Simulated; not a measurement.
# The complex V_B-H1 in BP (F-43m) at charge 0

One charge state (0) of a complex in BP (F-43m), run in a cell of 64 host atoms with 1 B taken out and 1 H put in.

Calculated with an electronic-structure code; plane-wave PAW DFT, r2SCAN; relaxation and single points of a defect supercell.

## (1) The structure

The cell holds 64 atoms: 31 B, 32 P and 1 H. Cell: a = 9.073 Å, b = 9.073 Å, c = 9.073 Å, α = 90.0°, β = 90.0°, γ = 90.0°. It derives from BP (space group F-43m). Nearest the centre at fractional (0.500, 0.500, 0.500): H64 at 0.53 Å, P8 at 1.96 Å, P46 at 1.96 Å, P31 at 1.96 Å, P53 at 1.96 Å, B57 at 3.21 Å, B58 at 3.21 Å, B59 at 3.21 Å.

Coordinates:

```xyz
64
Lattice="9.0728 0.0000 0.0000 0.0000 0.0000 -9.0728 0.0000 9.0728 0.0000" Properties=species:S:1:pos:R:3 pbc="T T T"
B     0.0000    0.0000    0.0000
B     0.0000    2.2682   -2.2682
B     2.2682    2.2682    0.0000
B     2.2682    0.0000   -2.2682
P     1.1341    3.4023   -1.1341
P     1.1341    1.1341   -3.4023
P     3.4023    1.1341   -1.1341
P     3.4023    3.4023   -3.4023
B     0.0000    4.5364    0.0000
B     0.0000    6.8046   -2.2682
B     2.2682    6.8046    0.0000
B     2.2682    4.5364   -2.2682
P     1.1341    7.9387   -1.1341
P     1.1341    5.6705   -3.4023
P     3.4023    5.6705   -1.1341
P     3.4023    7.9387   -3.4023
B     0.0000    0.0000   -4.5364
B     0.0000    2.2682   -6.8046
B     2.2682    2.2682   -4.5364
B     2.2682    0.0000   -6.8046
P     1.1341    3.4023   -5.6705
P     1.1341    1.1341   -7.9387
P     3.4023    1.1341   -5.6705
P     3.4023    3.4023   -7.9387
B     0.0000    4.5364   -4.5364
B     0.0000    6.8046   -6.8046
B     2.2682    6.8046   -4.5364
B     2.2682    4.5364   -6.8046
P     1.1341    7.9387   -5.6705
P     1.1341    5.6705   -7.9387
P     3.4023    5.6705   -5.6705
P     3.4023    7.9387   -7.9387
B     4.5364    0.0000    0.0000
B     4.5364    2.2682   -2.2682
B     6.8046    2.2682    0.0000
B     6.8046    0.0000   -2.2682
P     5.6705    3.4023   -1.1341
P     5.6705    1.1341   -3.4023
P     7.9387    1.1341   -1.1341
P     7.9387    3.4023   -3.4023
B     4.5364    4.5364    0.0000
B     4.5364    6.8046   -2.2682
B     6.8046    6.8046    0.0000
B     6.8046    4.5364   -2.2682
P     5.6705    7.9387   -1.1341
P     5.6705    5.6705   -3.4023
P     7.9387    5.6705   -1.1341
P     7.9387    7.9387   -3.4023
B     4.5364    0.0000   -4.5364
B     4.5364    2.2682   -6.8046
B     6.8046    2.2682   -4.5364
B     6.8046    0.0000   -6.8046
P     5.6705    3.4023   -5.6705
P     5.6705    1.1341   -7.9387
P     7.9387    1.1341   -5.6705
P     7.9387    3.4023   -7.9387
B     4.5364    6.8046   -6.8046
B     6.8046    6.8046   -4.5364
B     6.8046    4.5364   -6.8046
P     5.6705    7.9387   -5.6705
P     5.6705    5.6705   -7.9387
P     7.9387    5.6705   -5.6705
P     7.9387    7.9387   -7.9387
H     4.2309    4.2309   -4.2309
```

The host's dielectric constants go in as inputs: 9.30 for the electrons alone, 9.45 with the ions, computed on the host (DFPT, PBEsol, on the LDA cell), and a cell off the functional's own equilibrium shifts the ionic part.

The cell's shortest repeat is 9.1 Å.

## (2) Relaxation, r2SCAN

Random displacements of about 0.05 Å break the site symmetry at the start, so that the relaxation can reach a distorted minimum if there is one. Forces are taken at the zone centre alone.

Input file q0.relax_smeared/input.yaml:

```yaml
crystal:
  lattice:
    - [4.53640391, 0.0, 0.0]
    - [0.0, 0.0, -4.53640391]
    - [0.0, 4.53640391, 0.0]
  atoms:
    - { symbol: B, position: [0.0, 0.0, 0.0] }
    - { symbol: B, position: [0.0, 0.5, 0.5] }
    - { symbol: B, position: [0.5, 0.0, 0.5] }
    - { symbol: B, position: [0.5, 0.5, 0.0] }
    - { symbol: P, position: [0.25, 0.25, 0.75] }
    - { symbol: P, position: [0.25, 0.75, 0.25] }
    - { symbol: P, position: [0.75, 0.25, 0.25] }
    - { symbol: P, position: [0.75, 0.75, 0.75] }
  supercell: [2, 2, 2]
  defects:
    - { vacancy: 56 }
    - { interstitial: { symbol: H, position: [0.466325, 0.466325, 0.466325] } }
basis:
  ecutwfc: 500
  xc_grid: 2
hamiltonian:
  xc: r2scan
kpoints:
  mp_grid: { grid: [1, 1, 1] }
scf:
  occupations: { method: fermi_dirac, width: 0.01 }
  max_iter: 80
output:
  forces: true
  charged_corrections:
    epsilon: 9.3
    static_epsilon: 9.45
    defect_position: [0.5, 0.5, 0.5]
relax:
  f_tol: 0.01
  max_steps: 80
  random_displacement: { amplitude: 0.05, seed: 3308 }
checkpoint:
  write: "../q0.relax_smeared.run"
  compress: false
  write_wavefunctions: true
  write_every: 100000
```

Command:

```
$ dft run input.yaml --threads 4 --pin off --max-ram 7536MiB --backend cpu --events-out ev --progress --plain --runs-dir out
```

Numbers of over 12 decimals in the logs are rounded to 6 here.

Log:

```text
[... repeated set-up lines and file paths are left out, and long positions are rounded to six places ...]
Engine: dft, aarch64-unknown-linux-gnu
Pseudopotentials: kind: paw
Pseudopotential: B, paw, valence charge 3, recommended cutoff 500 eV (meta_gga), B.paw
Pseudopotential: P, paw, valence charge 5, recommended cutoff 500 eV (meta_gga), P.paw
Pseudopotential: H, paw, valence charge 1, recommended cutoff 500 eV (meta_gga), H.paw
Functional definition: r2SCAN
  parameter k0 = 0.174
  parameter k1 = 0.065
  parameter a1 = 4.9479
  exchange = r2scan_x(k0 = k0, k1 = k1, a1 = a1)
  correlation = r2scan_c
Crystal: 64 atoms, lattice volume = 746.836 Å³
Basis set: ecut = 500 eV, 18949 PW (Γ), exchange–correlation on 144×144×144 points (8 copies of the dense FFT grid, shifted against one another)
Bands: 191, of which v1, the nominal top of the filled ones, is band 127 counted from 1 (126 counted from 0)
Symmetry: 1 space group operations
k-points: 1
Non-local potential: B, projectors of the file, l = 0: 2, l = 1: 2, l = 2: 1
Non-local potential: P, projectors of the file, l = 0: 2, l = 1: 2, l = 2: 2
Non-local potential: H, projectors of the file, l = 0: 2, l = 1: 1
PAW form: soft (Blöchl's): semilocal exchange-correlation on the pseudo side does not see the compensation charge
PAW frozen core: B, regenerated for the run's functional (the file was generated under x = pbe(κ = 0.804, μ = 0.219515), c = pbe(β = 0.066725))
PAW frozen core: P, regenerated for the run's functional (the file was generated under x = pbe(κ = 0.804, μ = 0.219515), c = pbe(β = 0.066725))
PAW one-centre angular grid: B, 302 points (default); XC on 160 Gauss nodes
PAW one-centre angular grid: P, 302 points (default); XC on 160 Gauss nodes
PAW one-centre angular grid: H, 302 points (default); XC on 160 Gauss nodes
Initial density: superposition of atomic densities (neutral atoms: chi_scale 0, normalization atom), corrected by the library's trained network
Initial wavefunctions: pseudopotential atomic-orbital guess
Functional: x = r2scan, c = r2scan; τ floored in thin density (d = 2e-4 eV/Å³)
SCF iter   1: F=—  HF=-29179.760239 eV  |F-HF|=—  |Δ(HF+E_count)|=         —  Δρ=6.84e-3  dr2=4.81e-1  dr2_τ=4.38e0  ethr=1.77e-3  ⟨swp⟩=8.0  Hψ=957  notcnv=0  defer=24
preconditioner: auto → Kerker (q_TF=auto, 2.279 Å⁻¹)  [metal: Δε(μ)=0.019 eV  Ē_g=11.346 eV  σ=0.010 eV  W_gap=0.45  n_scr=146 (ndim 8)  ℏωp=21.7 eV  f_vac=0.000  D(μ)=79.63/eV (n_scr^D=1044)]
SCF iter   2: F=—  HF=-29180.941165 eV  |F-HF|=—  |Δ(HF+E_count)|=    1.18e0  Δρ=5.91e-3  dr2=3.64e-1  dr2_τ=7.16e-3  ethr=1.89e-4  ⟨swp⟩=3.0  Hψ=365  notcnv=0  defer=54
SCF iter   3: F=—  HF=-29180.971728 eV  |F-HF|=—  |Δ(HF+E_count)|=   3.06e-2  Δρ=6.50e-3  dr2=7.36e-1  dr2_τ=1.08e-2  ethr=1.43e-4  ⟨swp⟩=3.0  Hψ=261  notcnv=0  defer=54
SCF iter   4: F=—  HF=-29180.932889 eV  |F-HF|=—  |Δ(HF+E_count)|=   3.88e-2  Δρ=2.28e-3  dr2=9.57e-2  dr2_τ=1.22e-3  ethr=1.43e-4  ⟨swp⟩=2.0  Hψ=138  notcnv=0  defer=54
SCF iter   5: F=—  HF=-29180.931163 eV  |F-HF|=—  |Δ(HF+E_count)|=   1.73e-3  Δρ=1.65e-3  dr2=5.01e-2  dr2_τ=9.07e-4  ethr=3.77e-5  ⟨swp⟩=2.0  Hψ=138  notcnv=0  defer=54
SCF iter   6: F=—  HF=-29180.930558 eV  |F-HF|=—  |Δ(HF+E_count)|=   6.05e-4  Δρ=1.41e-3  dr2=2.87e-2  dr2_τ=3.62e-4  ethr=1.97e-5  ⟨swp⟩=4.0  Hψ=153  notcnv=0  defer=54
SCF iter   7: F=—  HF=-29180.930246 eV  |F-HF|=—  |Δ(HF+E_count)|=   3.13e-4  Δρ=9.35e-4  dr2=1.48e-2  dr2_τ=1.53e-4  ethr=1.13e-5  ⟨swp⟩=2.0  Hψ=147  notcnv=0  defer=54
SCF iter   8: F=—  HF=-29180.929849 eV  |F-HF|=—  |Δ(HF+E_count)|=   3.97e-4  Δρ=5.48e-4  dr2=5.10e-3  dr2_τ=1.42e-5  ethr=5.84e-6  ⟨swp⟩=1.0  Hψ=137  notcnv=0  defer=54
SCF iter   9: F=—  HF=-29180.929689 eV  |F-HF|=—  |Δ(HF+E_count)|=   1.60e-4  Δρ=1.44e-4  dr2=3.54e-4  dr2_τ=1.45e-6  ethr=2.01e-6  ⟨swp⟩=2.0  Hψ=138  notcnv=0  defer=54
SCF iter  10: F=—  HF=-29180.930218 eV  |F-HF|=—  |Δ(HF+E_count)|=   5.29e-4  Δρ=1.57e-5  dr2=2.60e-6  dr2_τ=1.21e-7  ethr=1.39e-7  ⟨swp⟩=2.0  Hψ=196  notcnv=0  defer=54
SCF iter  11: F=-29180.930218 eV  HF=-29180.930218 eV  |F-HF|=5.28e-7  |Δ(HF+E_count)|=   1.50e-7  Δρ=6.99e-6  dr2=7.46e-7  dr2_τ=1.46e-8  ethr=9.84e-10  ⟨swp⟩=5.0  Hψ=529  notcnv=0
SCF 1 converged in 11 iterations: F = -29180.930218 eV  dr2 = 7.46e-7
  greatest PAW one-centre occupation: 0.783 electrons in one spin orbital (limit 2), on the P atom at site 30 (counted from 0), in its partial waves of l = 0
relax step   1: F+E_penalty+E_count = -29180.93021777 eV  Δ(F+E_penalty+E_count) = +0.000e0 eV  max|allowed force component| = 1.731e0 eV/Å  Δτ_max = 0.0000 Å  (11 SCF iters, dr2 threshold 2.50e-6 eV, accepted)
[... the SCF cycles and remarks between the steps are left out from here to the last step ...]
relax step   2: F+E_penalty+E_count = -29182.63827423 eV  Δ(F+E_penalty+E_count) = -1.708e0 eV  max|allowed force component| = 9.371e-1 eV/Å  Δτ_max = 0.1968 Å  (9 SCF iters, dr2 threshold 1.00e-4 eV, accepted)
relax step   3: F+E_penalty+E_count = -29183.05986243 eV  Δ(F+E_penalty+E_count) = -4.216e-1 eV  max|allowed force component| = 4.610e-1 eV/Å  Δτ_max = 0.1080 Å  (10 SCF iters, dr2 threshold 5.49e-5 eV, accepted)
relax step   4: F+E_penalty+E_count = -29183.07321079 eV  Δ(F+E_penalty+E_count) = -1.335e-2 eV  max|allowed force component| = 2.503e-2 eV/Å  Δτ_max = 0.0315 Å  (6 SCF iters, dr2 threshold 5.14e-5 eV, accepted)
relax step   5: F+E_penalty+E_count = -29183.07322058 eV  Δ(F+E_penalty+E_count) = -9.787e-6 eV  max|allowed force component| = 2.562e-2 eV/Å  Δτ_max = 0.0000 Å  (8 SCF iters, accepted)
relax step   6: F+E_penalty+E_count = -29183.07304283 eV  Δ(F+E_penalty+E_count) = +1.777e-4 eV  max|allowed force component| = 3.763e-2 eV/Å  Δτ_max = 0.0121 Å  (8 SCF iters, rejected (line search))
relax step   7: F+E_penalty+E_count = -29183.07351325 eV  Δ(F+E_penalty+E_count) = -2.927e-4 eV  max|allowed force component| = 3.566e-3 eV/Å  Δτ_max = 0.0058 Å  (7 SCF iters, accepted)
relax step   8: F+E_penalty+E_count = -29183.07352915 eV  Δ(F+E_penalty+E_count) = -1.589e-5 eV  max|allowed force component| = 2.939e-3 eV/Å  Δτ_max = 0.0028 Å  (7 SCF iters, accepted)
relax step   9: F+E_penalty+E_count = -29183.07353963 eV  Δ(F+E_penalty+E_count) = -1.048e-5 eV  max|allowed force component| = 4.216e-3 eV/Å  Δτ_max = 0.0030 Å  (7 SCF iters, accepted)
relax step  10: F+E_penalty+E_count = -29183.07355637 eV  Δ(F+E_penalty+E_count) = -1.674e-5 eV  max|allowed force component| = 5.681e-3 eV/Å  Δτ_max = 0.0043 Å  (8 SCF iters, accepted)
[...]
relax step  23: F+E_penalty+E_count = -29183.07888421 eV  Δ(F+E_penalty+E_count) = -4.507e-5 eV  max|allowed force component| = 1.628e-2 eV/Å  Δτ_max = 0.0067 Å  (8 SCF iters, accepted)
relax step  24: F+E_penalty+E_count = -29183.07895768 eV  Δ(F+E_penalty+E_count) = -7.347e-5 eV  max|allowed force component| = 2.481e-2 eV/Å  Δτ_max = 0.0093 Å  (8 SCF iters, accepted)
relax step  25: F+E_penalty+E_count = -29183.07695857 eV  Δ(F+E_penalty+E_count) = +1.999e-3 eV  max|allowed force component| = 1.578e-1 eV/Å  Δτ_max = 0.1759 Å  (9 SCF iters, dr2 threshold 6.15e-7 eV, rejected (line search))
relax step  26: F+E_penalty+E_count = -29183.07957618 eV  Δ(F+E_penalty+E_count) = -6.185e-4 eV  max|allowed force component| = 4.774e-2 eV/Å  Δτ_max = 0.0527 Å  (11 SCF iters, accepted)
relax step  27: F+E_penalty+E_count = -29183.08083757 eV  Δ(F+E_penalty+E_count) = -1.261e-3 eV  max|allowed force component| = 7.175e-2 eV/Å  Δτ_max = 0.0674 Å  (7 SCF iters, dr2 threshold 2.28e-6 eV, accepted)
relax step  28: F+E_penalty+E_count = -29183.08246218 eV  Δ(F+E_penalty+E_count) = -1.625e-3 eV  max|allowed force component| = 9.405e-2 eV/Å  Δτ_max = 0.0664 Å  (6 SCF iters, dr2 threshold 5.15e-6 eV, accepted)
relax step  29: F+E_penalty+E_count = -29183.07699075 eV  Δ(F+E_penalty+E_count) = +5.471e-3 eV  max|allowed force component| = 2.357e-1 eV/Å  Δτ_max = 0.1922 Å  (6 SCF iters, dr2 threshold 8.85e-6 eV, rejected (line search))
relax step  30: F+E_penalty+E_count = -29183.08785220 eV  Δ(F+E_penalty+E_count) = -5.390e-3 eV  max|allowed force component| = 8.781e-2 eV/Å  Δτ_max = 0.0961 Å  (8 SCF iters, accepted)
relax step  31: F+E_penalty+E_count = -29183.09274635 eV  Δ(F+E_penalty+E_count) = -4.894e-3 eV  max|allowed force component| = 4.765e-2 eV/Å  Δτ_max = 0.0988 Å  (6 SCF iters, dr2 threshold 6.72e-6 eV, accepted)
relax step  32: F+E_penalty+E_count = -29183.09378534 eV  Δ(F+E_penalty+E_count) = -1.039e-3 eV  max|allowed force component| = 3.360e-2 eV/Å  Δτ_max = 0.0152 Å  (5 SCF iters, dr2 threshold 6.69e-7 eV, accepted)
relax step  33: F+E_penalty+E_count = -29183.09402774 eV  Δ(F+E_penalty+E_count) = -2.424e-4 eV  max|allowed force component| = 4.686e-2 eV/Å  Δτ_max = 0.0164 Å  (6 SCF iters, dr2 threshold 3.32e-7 eV, accepted)
relax step  34: F+E_penalty+E_count = -29183.09430072 eV  Δ(F+E_penalty+E_count) = -2.730e-4 eV  max|allowed force component| = 3.053e-2 eV/Å  Δτ_max = 0.0192 Å  (4 SCF iters, dr2 threshold 1.09e-6 eV, accepted)
relax step  35: F+E_penalty+E_count = -29183.09445147 eV  Δ(F+E_penalty+E_count) = -1.507e-4 eV  max|allowed force component| = 5.195e-3 eV/Å  Δτ_max = 0.0025 Å  (5 SCF iters, dr2 threshold 3.96e-7 eV, accepted)
iter 1 solved again at ethr=8.42e-12 eV; its pass at ethr=3.10e-3 eV (dr2=2.14e-8 eV) is discarded
SCF iter   1: F=—  HF=-29183.094451 eV  |F-HF|=—  |Δ(HF+E_count)|=         —  Δρ=1.65e-6  dr2=2.14e-8  dr2_τ=3.79e-10  ethr=8.42e-12  ⟨swp⟩=2.0  Hψ=532  notcnv=0  defer=54
SCF iter   2: F=-29183.094451 eV  HF=-29183.094451 eV  |F-HF|=1.78e-9  |Δ(HF+E_count)|=   3.28e-9  Δρ=1.02e-6  dr2=7.02e-9  dr2_τ=1.38e-10  ethr=8.42e-12  ⟨swp⟩=4.0  Hψ=369  notcnv=0
SCF 36 converged in 2 iterations: F = -29183.094451 eV  dr2 = 7.02e-9
relax step  36: F+E_penalty+E_count = -29183.09445147 eV  Δ(F+E_penalty+E_count) = -5.381e-9 eV  max|allowed force component| = 5.192e-3 eV/Å  Δτ_max = 0.0000 Å  (2 SCF iters, accepted)
NSCF: frozen V_eff on 1 k-points
the band table was solved once a step of the walk had ended and its energy, with any forces and stress, was formed, with the checks that follow a solve (981 applications of the Hamiltonian). They found nothing against the state; [...]
iter 1 solved again at ethr=2.75e-12 eV; its pass at ethr=3.10e-3 eV (dr2=7.00e-9 eV) is discarded
SCF iter   1: F=—  HF=-29183.094451 eV  |F-HF|=—  |Δ(HF+E_count)|=         —  Δρ=1.02e-6  dr2=7.03e-9  dr2_τ=1.38e-10  ethr=2.75e-12  ⟨swp⟩=2.0  Hψ=659  notcnv=0
SCF iter   2: F=-29183.094451 eV  HF=-29183.094451 eV  |F-HF|=9.90e-10  |Δ(HF+E_count)|=   1.78e-9  Δρ=6.46e-7  dr2=2.67e-9  dr2_τ=4.47e-11  ethr=2.75e-12  ⟨swp⟩=3.0  Hψ=323  notcnv=0
SCF 37 converged in 2 iterations: F = -29183.094451 eV  dr2 = 2.67e-9
NSCF: frozen V_eff on 1 k-points
the band table was solved once a step of the walk had ended and its energy, with any forces and stress, was formed, with the checks that follow a solve (711 applications of the Hamiltonian). They found nothing against the state; [...]
SCF converged after 2 iterations
Free energy (F): -29183.094451 eV
Harris-Foulkes:  -29183.094451 eV  (|F-HF|=9.90e-10)
Internal energy: -29183.094403 eV  (E = F + TS)
E sigma→0 (E₀):  -29183.094427 eV
Entropy (-TS):   -0.000049 eV (-0.001 meV/atom)
Fermi energy:    9.840337 eV
--- Per-component energies (eV) ---
  E_band       = 596.490226
  E_kinetic    = 3874.675273
  E_local      = -2213.049245  (includes V_loc(G=0)·N_el)
  E_nonlocal   = 1402.298271
  E_hartree    = 573.728521
  E_xc         = -2894.126983
  E_vxc        = -3433.326161  (∫ρ·V_xc dr)
  E_paw        = -20907.845505  (= ΣΔE_a)
  E_vpaw       = -338.278836  (= ΣTr[D̂ρ^β])
  E_aug_tail   = -0.000446  (compensation charges beyond the density's cutoff)
  E_vtau       = 156.714312  (kinetic-family band-sum trace: ∫τ·v_τ [+ j·A + Jᵃ·Aᵃ] dr)
  E_ewald      = -9015.295636
  E_core_change = -3.478653  (= ΣΔE_core)
  E_smearing   = -0.000049  (= −TS)
  E_closure    = -0.000000  (closes the sum)
  Σ components = -29183.094451   (vs F -29183.094451, Δ=0.00e0)
--- Forces (eV/Å), atoms counted from 1 ---
  atom   1  B     -0.00065563    -0.00035282    -0.00079131
  atom   2  B      0.00076880    -0.00051372    -0.00014957
  [... 5 atoms left out ...]
  atom   8  P     -0.00345646     0.00214235    -0.00013589
  [... 3 atoms left out ...]
  atom  12  B      0.00120321     0.00075520    -0.00294403
  [... 6 atoms left out ...]
  atom  19  B     -0.00107023    -0.00063706    -0.00025031
  [... 7 atoms left out ...]
  atom  27  B     -0.00210256    -0.00040481    -0.00352660
  [... 3 atoms left out ...]
  atom  31  P      0.00340607     0.00372402     0.00348329
  [... 10 atoms left out ...]
  atom  42  B     -0.00037452    -0.00099140    -0.00161425
  [... 1 atom left out ...]
  atom  44  B     -0.00032088    -0.00335456    -0.00223189
  [... 1 atom left out ...]
  atom  46  P      0.00044900     0.00230206     0.00066861
  [... 6 atoms left out ...]
  atom  53  P      0.00292323    -0.00036980     0.00303241
  [... 10 atoms left out ...]
  atom  64  H     -0.00298068    -0.00360402     0.00517271
  max |Σ_I F_I| component: 2.24e-3 eV/Å
--- Band table (eV) ---
  k-point 0: bands = ["-7.1241", "-5.6347", "-5.6243", "-5.6095", [... 183 left out ...] "16.0781", "16.1242", "16.1592", "16.2656"]
--- Relaxed structure (36 steps of the walk, 29 accepted, 0 SCFs on fresh bases) ---
  F+E_penalty+E_count = -29183.09445147 eV   max|allowed force component| = 5.192e-3 eV/Å
  atoms:
    - { symbol: B, position: [0.000819, 4.12819914785334e-5, -0.000235] }
    - { symbol: B, position: [0.000345, 0.249049, 0.248765] }
    [... 5 atoms left out ...]
    - { symbol: P, position: [0.365193, 0.369937, 0.369691] }
    [... 3 atoms left out ...]
    - { symbol: B, position: [0.245712, 0.246914, 0.499162] }
    [... 6 atoms left out ...]
    - { symbol: B, position: [0.245764, 0.499461, 0.246718] }
    [... 7 atoms left out ...]
    - { symbol: B, position: [0.248219, 0.502390, 0.750876] }
    [... 3 atoms left out ...]
    - { symbol: P, position: [0.374208, 0.626488, 0.625971] }
    [... 10 atoms left out ...]
    - { symbol: B, position: [0.498793, 0.254077, 0.745745] }
    [... 1 atom left out ...]
    - { symbol: B, position: [0.752630, 0.249552, 0.500113] }
    [... 1 atom left out ...]
    - { symbol: P, position: [0.636677, 0.372396, 0.626807] }
    [... 6 atoms left out ...]
    - { symbol: P, position: [0.636593, 0.627212, 0.372210] }
    [... 10 atoms left out ...]
    - { symbol: H, position: [0.416517, 0.477678, 0.477338] }
```

Elapsed: 3.6 min, on 4 threads of Arm Neoverse V2, shared host; peak memory 1.1 GiB.

The steps of the relaxation (22 of 36):

```tsv
step	energy less that of the first step (eV)	largest force component (eV/Å)
1	0.0000	1.7307
3	-2.1296	0.4610
4	-2.1430	0.0250
6	-2.1428	0.0376
8	-2.1433	0.0029
9	-2.1433	0.0042
11	-2.1434	0.0234
13	-2.1438	0.0378
14	-2.1447	0.0680
16	-2.1458	0.0601
18	-2.1485	0.0293
19	-2.1484	0.0377
21	-2.1484	0.0389
23	-2.1487	0.0163
24	-2.1487	0.0248
26	-2.1494	0.0477
28	-2.1522	0.0941
29	-2.1468	0.2357
31	-2.1625	0.0477
33	-2.1638	0.0469
34	-2.1641	0.0305
36	-2.1642	0.0052
```

Relaxation steps 6, 12, 15, 19, 21, 25, 29 were tried and not accepted.

The atoms that moved most (Å, from the sites as typed, ahead of the random displacement, the mean shift of all atoms taken out):

```tsv
atom	dx	dy	dz	length
H64	-0.452	0.100	-0.101	0.474
P8	-0.089	-0.048	0.048	0.112
P46	0.106	0.017	0.026	0.110
P53	0.105	-0.025	-0.018	0.109
B50	-0.012	0.035	0.039	0.054
B42	-0.011	-0.038	-0.035	0.053
B12	-0.039	-0.007	0.030	0.050
B19	-0.039	-0.030	0.007	0.049
```

The largest force component ends at 0.0052 eV/Å, within the tolerance of 0.01 eV/Å. The energy fell by 2.16 eV, counted from the randomly displaced start.

The atoms nearest to the centre after the run:

```tsv
atom	distance (Å)
H64	0.811
P31	1.981
P46	2.050
P53	2.052
P8	2.070
B42	3.154
B50	3.157
B34	3.194
B58	3.216
B59	3.217
B57	3.218
B27	3.225
B51	3.227
B44	3.228
B28	3.228
```

Neighbours of the added atoms: H64: P8 1.46, P31 1.95, P53 2.60 Å.

(Part 1 of 2 ends here.)

[Logs are printed without paths, hosts, clocks, repeated set-up lines and the standing remarks that a program may print on its own settings, such as how far it seeks lower states.]

[Hosts, paths, dates, database ids (printed as entryN), source tags and the programs' standing remarks are cut or masked in the printed files.]

[A defect's name tells the site on which it was built; relaxed atoms can leave that site.]

[For some hosts the program warned that the k-mesh of the response run may be too coarse for force constants and the static dielectric constant; such warnings are not shown here.]
